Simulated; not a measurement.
## YbAg (Pm-3m): phonon inputs changed

Wanted: the effect of changed and faulty phonon settings on YbAg (Pm-3m).

Main program and level: unnamed code; DFT PBEsol, scalar-relativistic, plane waves, PAW.

Most raw output is cut from this account.

## 1. Starting point

It takes space group Pm-3m (No. 221, cubic). The conventional cell has a = 3.569 Å, b = 3.569 Å, c = 3.569 Å, α = 90.00°, β = 90.00°, γ = 90.00°. Nearest to Yb lie 8 Ag at 3.09 Å. Ag has 8 Yb at 3.09 Å nearest. Farther neighbours are not listed.

## 2. Zone-centre response

The cell comes from relaxations at this level that are not shown. The zone centre comes first: it holds the modes that light can see, as far as symmetry allows. No field response is asked, since the mesh shows no gap.

input.yaml reads:

```yaml
crystal:
  lattice:
    - [3.5694605061, 0.0, 0.0]
    - [0.0, 3.5694605061, 0.0]
    - [0.0, 0.0, 3.5694605061]
  atoms:
    - { symbol: Yb, position: [0.5, 0.5, 0.5] }
    - { symbol: Ag, position: [0.0, 0.0, 0.0] }
kpoints:
  mp_grid: { grid: [12, 12, 12] }
hamiltonian:
  xc: pbesol
scf:
  occupations: { method: methfessel_paxton, width: 0.2 }
output:
  eigenvalues: true
phonons:
  method: dfpt
```

On the command line:

```sh
> dft run input.yaml --threads 4 --pin off --max-ram 14336MiB --backend cpu --events-out ev --progress --plain --runs-dir out
```

Wall time 9.3 s (4 threads of Intel Xeon 6975P-C (Granite Rapids), shared host); peak memory 0.97 GiB.

Numbers from this step:

```
volume per atom                                         : 22.74 Å³
gap on the k-mesh                                       : 0 eV
sum-rule residual before enforcement                    : 2.52e-4 eV/Å²
point group                                             : m-3m
highest optical mode at the zone centre (no LO-TO term) : 109.5 cm⁻¹
lowest optical zone-centre mode                         : 109.5 cm⁻¹
```

Patterns of degenerate modes are one choice out of their space. The modes at Γ (shares of kinetic energy by element, %):

```tsv
mode	frequency (cm⁻¹)	symmetry	Yb %	Ag %
1	0.0	acoustic	62	38
2	0.0	acoustic	62	38
3	0.0	acoustic	62	38
4	109.5	T1u	38	62
5	109.5	T1u	38	62
6	109.5	T1u	38	62
```

Displacements in mode 4 (109.5 cm⁻¹), the largest set to 1:
```
Yb1  0.00  0.00 -0.62
Ag2  0.00  0.00  1.00
```

Before it was imposed, the acoustic sum rule was missed by 2.5e-4 eV/Å². Small misses are needed for a sound result but don't prove that mesh and cutoff are converged. The lowest optical mode is real, 109 cm⁻¹.

## 3. Response at finite wavevector

Stability and thermal properties need the whole zone. Linear response on a 4×4×4 q mesh gives force constants as far as a supercell of that size would.

input.yaml, as its differences from that of step 2:

```diff
@@ -18 +18,8 @@
   method: dfpt
+  qmesh: [4, 4, 4]
+  temperatures: { t_max: 1000, t_step: 50 }
+  qpath:
+    path:
+      - [[0.0, 0.0, 0.0], [0.0, 0.5, 0.0], [0.5, 0.5, 0.0], [0.0, 0.0, 0.0], [0.5, 0.5, 0.5], [0.0, 0.5, 0.0]]
+      - [[0.5, 0.5, 0.5], [0.5, 0.5, 0.0]]
+    npoints: 10
```

The job ended after 4.5 min (4 threads; peak memory 3 GiB).

Numbers from this step:

* sum-rule residual before enforcement: 4.42e-5 eV/Å²
* lowest frequency on the path: 0 cm⁻¹
* highest frequency on the path or at a solved wavevector: 116.4 cm⁻¹
* mean frequency: 77.8 cm⁻¹
* Debye temperature (second moment): 152 K
* logarithmic mean frequency: 72.8 cm⁻¹
* lowest mode on the q mesh (acoustic modes at Γ apart): 29.41 cm⁻¹
* zero-point energy per atom: 14.47 meV
* heat capacity at 300 K: 24.62 J/(mol atoms K)
* vibrational entropy at 300 K: 51.34 J/(mol atoms K)

Frequencies (cm⁻¹) solved at each irreducible wavevector; negative means imaginary. Frequencies by wavevector, by row:

```tsv
q in reciprocal lattice units	star	mode 1	mode 2	mode 3	mode 4	mode 5	mode 6
0 0 0	1	0	0	0	109.5	109.5	109.5
0 0 0.25	6	40.7	40.7	56.1	101.7	101.9	101.9
0 0 -0.5	3	66.1	66.1	77.2	87.3	87.3	99
0 0.25 0.25	12	29.4	53.2	80.6	84.7	96.5	109.7
0 0.25 -0.5	12	42.8	59	66.9	88.1	100.9	111.5
0 -0.5 -0.5	3	30.8	30.8	66.2	89.1	116.4	116.4
0.25 0.25 0.25	8	52.3	52.3	66.2	93.1	102.9	102.9
0.25 0.25 -0.5	12	41.7	60.6	80	84.5	99.2	111.7
0.25 -0.5 -0.5	6	54	54	80.8	82.1	111.4	111.4
-0.5 -0.5 -0.5	1	73.2	73.2	73.2	103	103	103
```

Symmetry leaves 10 wavevectors to solve. The lowest mode among them, the acoustic zeros apart, lies at q = (0, 0.25, 0.25) and is real, 29.4 cm⁻¹.

## 4. Test: SCF threshold 1e-05 eV

The change under test: SCF threshold 1e-05 eV. Left out, the threshold of a response run is 1e-10 eV or tighter, since second derivatives need a tighter ground state than energies do; the typed value is looser. Against the base run the input also has a 2×2×2 q mesh and a cap on SCF iterations.

input.yaml, as its differences from that of step 3:

```diff
@@ -14,2 +14,4 @@
   occupations: { method: methfessel_paxton, width: 0.2 }
+  max_iter: 90
+  convergence: { dr2_threshold: 1.0e-05 }
 output:
@@ -18,3 +20,3 @@
   method: dfpt
-  qmesh: [4, 4, 4]
+  qmesh: [2, 2, 2]
   temperatures: { t_max: 1000, t_step: 50 }
```

Elapsed: 53 s, on 4 threads; peak memory 1.3 GiB.

This step gave:

```yaml
sum_rule_residual_before_enforcement: 0.02350 eV/Å²
mean_frequency: 78.4 cm⁻¹
debye_temperature_second_moment: 153 K
logarithmic_mean_frequency: 73.2 cm⁻¹
lowest_mode_on_the_q_mesh_acoustic_modes_at_gamma_apart: 30.81 cm⁻¹
zero_point_energy_per_atom: 14.57 meV
vibrational_entropy_at_300_k: 51.21 J/(mol atoms K)
```

Frequencies (cm⁻¹) solved at each irreducible wavevector; negative means imaginary. Frequencies by wavevector, by row:

```tsv
q in reciprocal lattice units	star	mode 1	mode 2	mode 3	mode 4	mode 5	mode 6
0 0 0	1	0	0	0	109.5	109.5	109.5
0 0 -0.5	3	66.1	66.1	77.2	87.3	87.3	99
0 -0.5 -0.5	3	30.8	30.8	66.2	89.1	116.4	116.4
-0.5 -0.5 -0.5	1	73.2	73.2	73.2	103	103	103
```

Patterns of degenerate modes are one choice out of their space. Modes at Γ, with each element's share of the kinetic energy:

```tsv
mode	frequency (cm⁻¹)	symmetry	Yb %	Ag %
1	0.0	acoustic	62	38
2	0.0	acoustic	62	38
3	0.0	acoustic	62	38
4	109.5	T1u	38	62
5	109.5	T1u	38	62
6	109.5	T1u	38	62
```

With SCF threshold 1e-05 eV the modes at Γ move by less than 0.1 cm⁻¹.

## 5. Test: first element's mass doubled

The change under test: first element's mass doubled. Force constants stay, and frequencies scale with the masses. Against the base run the input also has a 2×2×2 q mesh.

input.yaml, as its differences from that of step 4:

```diff
@@ -14,4 +14,2 @@
   occupations: { method: methfessel_paxton, width: 0.2 }
-  max_iter: 90
-  convergence: { dr2_threshold: 1.0e-05 }
 output:
@@ -27 +25,2 @@
     npoints: 10
+  masses: [{ species: Yb, mass: 346.09 }]
```

It took 44 s on 4 threads; peak memory 1.3 GiB; 2.7 min of CPU time.

Numbers from this step:

```
sum-rule residual before enforcement                    : 4.42e-5 eV/Å²
highest frequency on the path or at a solved wavevector : 98.42 cm⁻¹
mean frequency                                          : 66.8 cm⁻¹
Debye temperature (second moment)                       : 132 K
logarithmic mean frequency                              : 61.6 cm⁻¹
highest optical mode at the zone centre (no LO-TO term) : 98.42 cm⁻¹
lowest optical zone-centre mode                         : 98.42 cm⁻¹
lowest mode on the q mesh (acoustic modes at Γ apart)   : 26.55 cm⁻¹
zero-point energy per atom                              : 12.41 meV
heat capacity at 300 K                                  : 24.70 J/(mol atoms K)
vibrational entropy at 300 K                            : 55.49 J/(mol atoms K)
```

Frequencies (cm⁻¹) solved at each irreducible wavevector; negative means imaginary. Frequencies by wavevector, by row:

```tsv
q in reciprocal lattice units	star	mode 1	mode 2	mode 3	mode 4	mode 5	mode 6
0 0 0	1	0	0	0	98.4	98.4	98.4
0 0 -0.5	3	46.7	46.7	70	77.2	87.3	87.3
0 -0.5 -0.5	3	26.6	26.6	46.8	89.1	95.5	95.5
-0.5 -0.5 -0.5	1	72.8	72.8	72.8	73.2	73.2	73.2
```

With first element's mass doubled the modes at Γ move by up to 11.1 cm⁻¹.

## 6. Test: a typed displacement of 0.03 Å

The change under test: a typed displacement of 0.03 Å. A short step drowns in force noise and a long one picks up anharmonic terms. Against the base run the input also has finite displacements, to which this key belongs, in place of linear response, in a 2×2×2 supercell.

input.yaml, as its differences from that of step 5:

```diff
@@ -17,4 +17,4 @@
 phonons:
-  method: dfpt
-  qmesh: [2, 2, 2]
+  method: fd
+  supercell: [2, 2, 2]
   temperatures: { t_max: 1000, t_step: 50 }
@@ -25,2 +25,2 @@
     npoints: 10
-  masses: [{ species: Yb, mass: 346.09 }]
+  amplitude: 0.03
```

Elapsed: 1.9 min, on 4 threads; peak memory 3.1 GiB; 7.4 min of CPU time.

Numbers from this step:

- atoms in the supercell: 16
- sum-rule residual before enforcement: 1.01e-4 eV/Å²
- highest frequency on the path or at a solved wavevector: 116.5 cm⁻¹
- mean frequency: 78.4 cm⁻¹
- Debye temperature (second moment): 153 K
- logarithmic mean frequency: 73.3 cm⁻¹
- highest optical mode at the zone centre (no LO-TO term): 109.6 cm⁻¹
- lowest optical zone-centre mode: 109.6 cm⁻¹
- zero-point energy per atom: 14.58 meV
- heat capacity at 300 K: 24.62 J/(mol atoms K)
- vibrational entropy at 300 K: 51.19 J/(mol atoms K)

Patterns of degenerate modes are one choice out of their space. The modes at Γ (shares of kinetic energy by element, %):

```tsv
mode	frequency (cm⁻¹)	symmetry	Yb %	Ag %
1	0.0	acoustic	62	38
2	0.0	acoustic	62	38
3	0.0	acoustic	62	38
4	109.6	T1u	38	62
5	109.6	T1u	38	62
6	109.6	T1u	38	62
```

With finite displacements and a typed displacement of 0.03 Å in place of linear response, the modes at Γ move by up to 0.1 cm⁻¹.

## 7. What came out

```
highest optical mode at the zone centre (no LO-TO term), base                           : 109 cm⁻¹
lowest optical zone-centre mode, base                                                   : 109 cm⁻¹
highest optical mode at the zone centre (no LO-TO term), SCF threshold 1e-05 eV         : 109 cm⁻¹
lowest optical zone-centre mode, SCF threshold 1e-05 eV                                 : 109 cm⁻¹
highest optical mode at the zone centre (no LO-TO term), first element's mass doubled   : 98.4 cm⁻¹
lowest optical zone-centre mode, first element's mass doubled                           : 98.4 cm⁻¹
highest optical mode at the zone centre (no LO-TO term), a typed displacement of 0.03 Å : 110 cm⁻¹
lowest optical zone-centre mode, a typed displacement of 0.03 Å                         : 110 cm⁻¹
```

In words: Of the tests that ran, the largest move (11.1 cm⁻¹) comes with first element's mass doubled. With SCF threshold 1e-05 eV the modes at Γ move by less than 0.1 cm⁻¹. With first element's mass doubled the modes at Γ move by up to 11.1 cm⁻¹. With finite displacements and a typed displacement of 0.03 Å in place of linear response, the modes at Γ move by up to 0.1 cm⁻¹. With no gap, or one that is small against the smearing, the frequencies hang on the k mesh and the smearing, most of all near Kohn anomalies. The phonon runs are without spin polarisation, although the cell has an odd electron count. The 4f shell is treated without a U, so valence and screening may be off. Spin-orbit coupling is left out, which can matter for the heavy elements here. These are harmonic frequencies at zero temperature: anharmonic shifts, linewidths and thermal expansion are left out.

[Logs are printed without paths, hosts, clocks, repeated set-up lines and the standing remarks that a program may print on its own settings, such as how far it seeks lower states.]

[Hosts, paths, dates, database ids (printed as entryN), source tags and the programs' standing remarks are cut or masked in the printed files.]
